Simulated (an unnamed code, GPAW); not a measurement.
# Cost against accuracy in the optics of WSO (model structure), part 2 of 2

Aim: to see which settings the spectrum of WSO (model structure) depends on, and what each costs. The cell was made here by substitution or stacking, whether or not such a phase is known. The cell is first relaxed with the unnamed code.

GPAW 26.7.0; DFT, PBE, plane-wave PAW (GPAW data sets), scalar-relativistic, RPA, optical limit.

So far. Step 6 (Scissors of 1.5 eV): The static polarisability goes from 4.49 to 3.40 Å and the strongest peak goes from 4.98 to 6.48 eV.

## Step 8: Another setting tried

In this try the input is made faulty on purpose, to show what that does.

Input file df.py:

```python
from gpaw.response.df import DielectricFunction

df = DielectricFunction('full.gpw', frequencies={'type': 'nonlinear', 'domega0': 0.03, 'omega2': 8},
                        ecut=50,
                        eta=0.2,
                        nbands=44,
                        txt='df.txt')
for direction in ['z']:
    df.get_dielectric_function(xc='RPA', direction=direction, filename=f'df_{direction}.csv')
```

Launch:

```bash
$ OMP_NUM_THREADS=1 python df.py
```

Numbers of over 12 decimals in the logs are rounded to 6 here.

The log of the run:

```text
Using integrator: PointIntegrator
NonLinearFrequencyDescriptor(from 0.000 to 101.651 eV, 542 points)
Nonperiodic BCs:  [False False  True]
Using integrator: PointIntegrator
NonLinearFrequencyDescriptor(from 0.000 to 101.651 eV, 542 points)
Nonperiodic BCs:  [False False  True]

Calculating chi0 body with:
    Ground state adapter containing:
    Number of spins: 1
    Number of kpoints: 576
    Number of irreducible kpoints: 61
    Number of completely occupied states: 13
    Number of partially occupied states: 13

    Linear response parametrization:
    q_c: [0.0, 0.0, 0.0]
    Number of frequency points: 542
    Planewave cutoff: 50.0
    Number of bands: 44
    Number of planewaves: 125
    Broadening (eta): 0.2

Integrating chi0 body.

Symmetries of q_c:
    Direct symmetries (Uq -> q): 6
    Indirect symmetries (TUq -> q): 6
In total 12 allowed symmetries.

61 groups of equivalent kpoints. 89.409722% reduction.

Integral kind: spectral function

Calculating chi0 optical extensions with:
    Ground state adapter containing:
    Number of spins: 1
    Number of kpoints: 576
    Number of irreducible kpoints: 61
    Number of completely occupied states: 13
    Number of partially occupied states: 13

    Linear response parametrization:
    Number of frequency points: 542
    Planewave cutoff: 50.0
    Number of bands: 44
    Number of planewaves: 125
    Broadening (eta): 0.2
Integrating chi0 head and wings.

Symmetries of q_c:
    Direct symmetries (Uq -> q): 6
    Indirect symmetries (TUq -> q): 6
In total 12 allowed symmetries.

61 groups of equivalent kpoints. 89.409722% reduction.

Integral kind: spectral function wings
```

The run finished. A setting was moved off its sound value on purpose, so it serves as a test and not as the result.

The fault put into the input: no Coulomb truncation for a sheet.

The base run's input doesn't have this fault.

## Step 9: Local-field cutoff, 100 eV

Local fields come from the short-wavelength part of the response; the cutoff sets how many plane waves describe it.

Input file df.py:

```python
from gpaw.response.df import DielectricFunction

df = DielectricFunction('full.gpw', frequencies={'type': 'nonlinear', 'domega0': 0.03, 'omega2': 8},
                        ecut=100,
                        eta=0.2,
                        nbands=44,
                        truncation='2D',
                        txt='df.txt')
for direction in ['z']:
    df.get_polarizability(xc='RPA', direction=direction, filename=f'df_{direction}.csv')
```

Launch:

```bash
$ OMP_NUM_THREADS=1 python df.py
```

The log of the run:

```text
Using integrator: PointIntegrator
NonLinearFrequencyDescriptor(from 0.000 to 101.651 eV, 542 points)
Nonperiodic BCs:  [False False  True]
Using integrator: PointIntegrator
NonLinearFrequencyDescriptor(from 0.000 to 101.651 eV, 542 points)
Nonperiodic BCs:  [False False  True]

Calculating chi0 body with:
    Ground state adapter containing:
    Number of spins: 1
    Number of kpoints: 576
    Number of irreducible kpoints: 61
    Number of completely occupied states: 13
    Number of partially occupied states: 13

    Linear response parametrization:
    q_c: [0.0, 0.0, 0.0]
[...]
Calculating chi0 optical extensions with:
    Ground state adapter containing:
    Number of spins: 1
    Number of kpoints: 576
    Number of irreducible kpoints: 61
    Number of completely occupied states: 13
    Number of partially occupied states: 13

    Linear response parametrization:
    Number of frequency points: 542
    Planewave cutoff: 100.0
    Number of bands: 44
    Number of planewaves: 373
    Broadening (eta): 0.2
Integrating chi0 head and wings.

Symmetries of q_c:
    Direct symmetries (Uq -> q): 6
    Indirect symmetries (TUq -> q): 6
In total 12 allowed symmetries.

61 groups of equivalent kpoints. 89.409722% reduction.

Integral kind: spectral function wings
```

The runs together. The Im polarisability per area by photon energy; read off at these points:

```
photon energy (eV)  base run (Å)  local-field cutoff, 100 eV (Å)
              0.00             0                               0
              0.50        2.0e-4                          2.0e-4
              1.00        4.1e-4                          4.0e-4
              1.50        6.5e-4                          6.4e-4
              2.00        9.8e-4                          9.5e-4
              2.50       0.00171                         0.00161
              3.00       0.00250                         0.00237
              3.50       0.00427                         0.00406
              4.00       0.00709                         0.00671
              4.50        0.0102                         0.00974
              5.00        0.0265                          0.0255
              5.50        0.0191                          0.0190
              6.00        0.0207                          0.0207
              6.50        0.0210                          0.0210
              7.00        0.0231                          0.0231
              7.50        0.0340                          0.0338
              8.00        0.0428                          0.0422
              8.50        0.0519                          0.0512
              9.00        0.0531                          0.0524
              9.50        0.0625                          0.0616
             10.00        0.0775                          0.0765
             10.10        0.0792                          0.0783
             10.50        0.0766                          0.0762
             11.00        0.0711                          0.0709
             11.50        0.0615                          0.0610
             12.00        0.0836                          0.0825
             12.50         0.111                           0.110
             13.00         0.122                           0.122
             13.50         0.135                           0.136
             14.00         0.127                           0.128
             14.50         0.132                           0.133
             15.00         0.126                           0.127
             15.50         0.144                           0.145
             16.00         0.156                           0.157
             16.50         0.172                           0.174
             17.00         0.168                           0.170
             17.50         0.174                           0.176
```

The Im polarisability per area (base run) has a distinct peak at 10.1 eV. 

## Step 10: Runs side by side

Missteps, static runs and runs along another axis are left out of this table.

The series side by side:

```
no.                       run  static polarisability along x (Å)  strongest absorbance peak (eV)
  1  dielectric function, RPA                              4.490                           4.983
  2        scissors of 1.5 eV                              3.403                           6.479
  3           tetrahedron sum                              4.413                           4.982
```

## Step 11: Results

```
static polarisability along x : 4.49 Å
strongest absorbance peak     : 4.98 eV
peak absorbance               : 17.4 %
```

**Reading.** The static polarisability, missteps apart, moves most in “scissors of 1.5 eV” (-24 %) and “tetrahedron sum” (-2 %). In the base run the highest peak of the absorbance is 17.4 % of normally incident light, at 4.98 eV (E ∥ x, up to 18 eV). Across the runs of step 10 the static polarisability along x runs from 3.40 Å (scissors of 1.5 eV) to 4.49 Å (dielectric function, RPA). Excitons and phonon-assisted transitions are missing; PBE gaps are as a rule too small, which pulls the onset down and the polarisability up. Spin-orbit coupling is left out although heavy atoms are present. The sum runs over mesh points, so small or evenly spaced maxima can still be ripples of the mesh. The curves end at 18 eV, about where the summed bands run out. GPAW gives the polarisability directly, with the Coulomb interaction cut off across the sheet. In this version of GPAW the matrix elements of the optical limit are incomplete, which can lower ε − 1 by up to a tenth where first-row anions or d states rule, and shift it by more in d metals.

[Machine, clock and banner lines and Python warnings are left out of the logs.]

[Logs are printed without paths, hosts, clocks, repeated set-up lines and the standing remarks that a program may print on its own settings, such as how far it seeks lower states.]

[Hosts, paths, dates, database ids (printed as entryN), source tags and the programs' standing remarks are cut or masked in the printed files.]
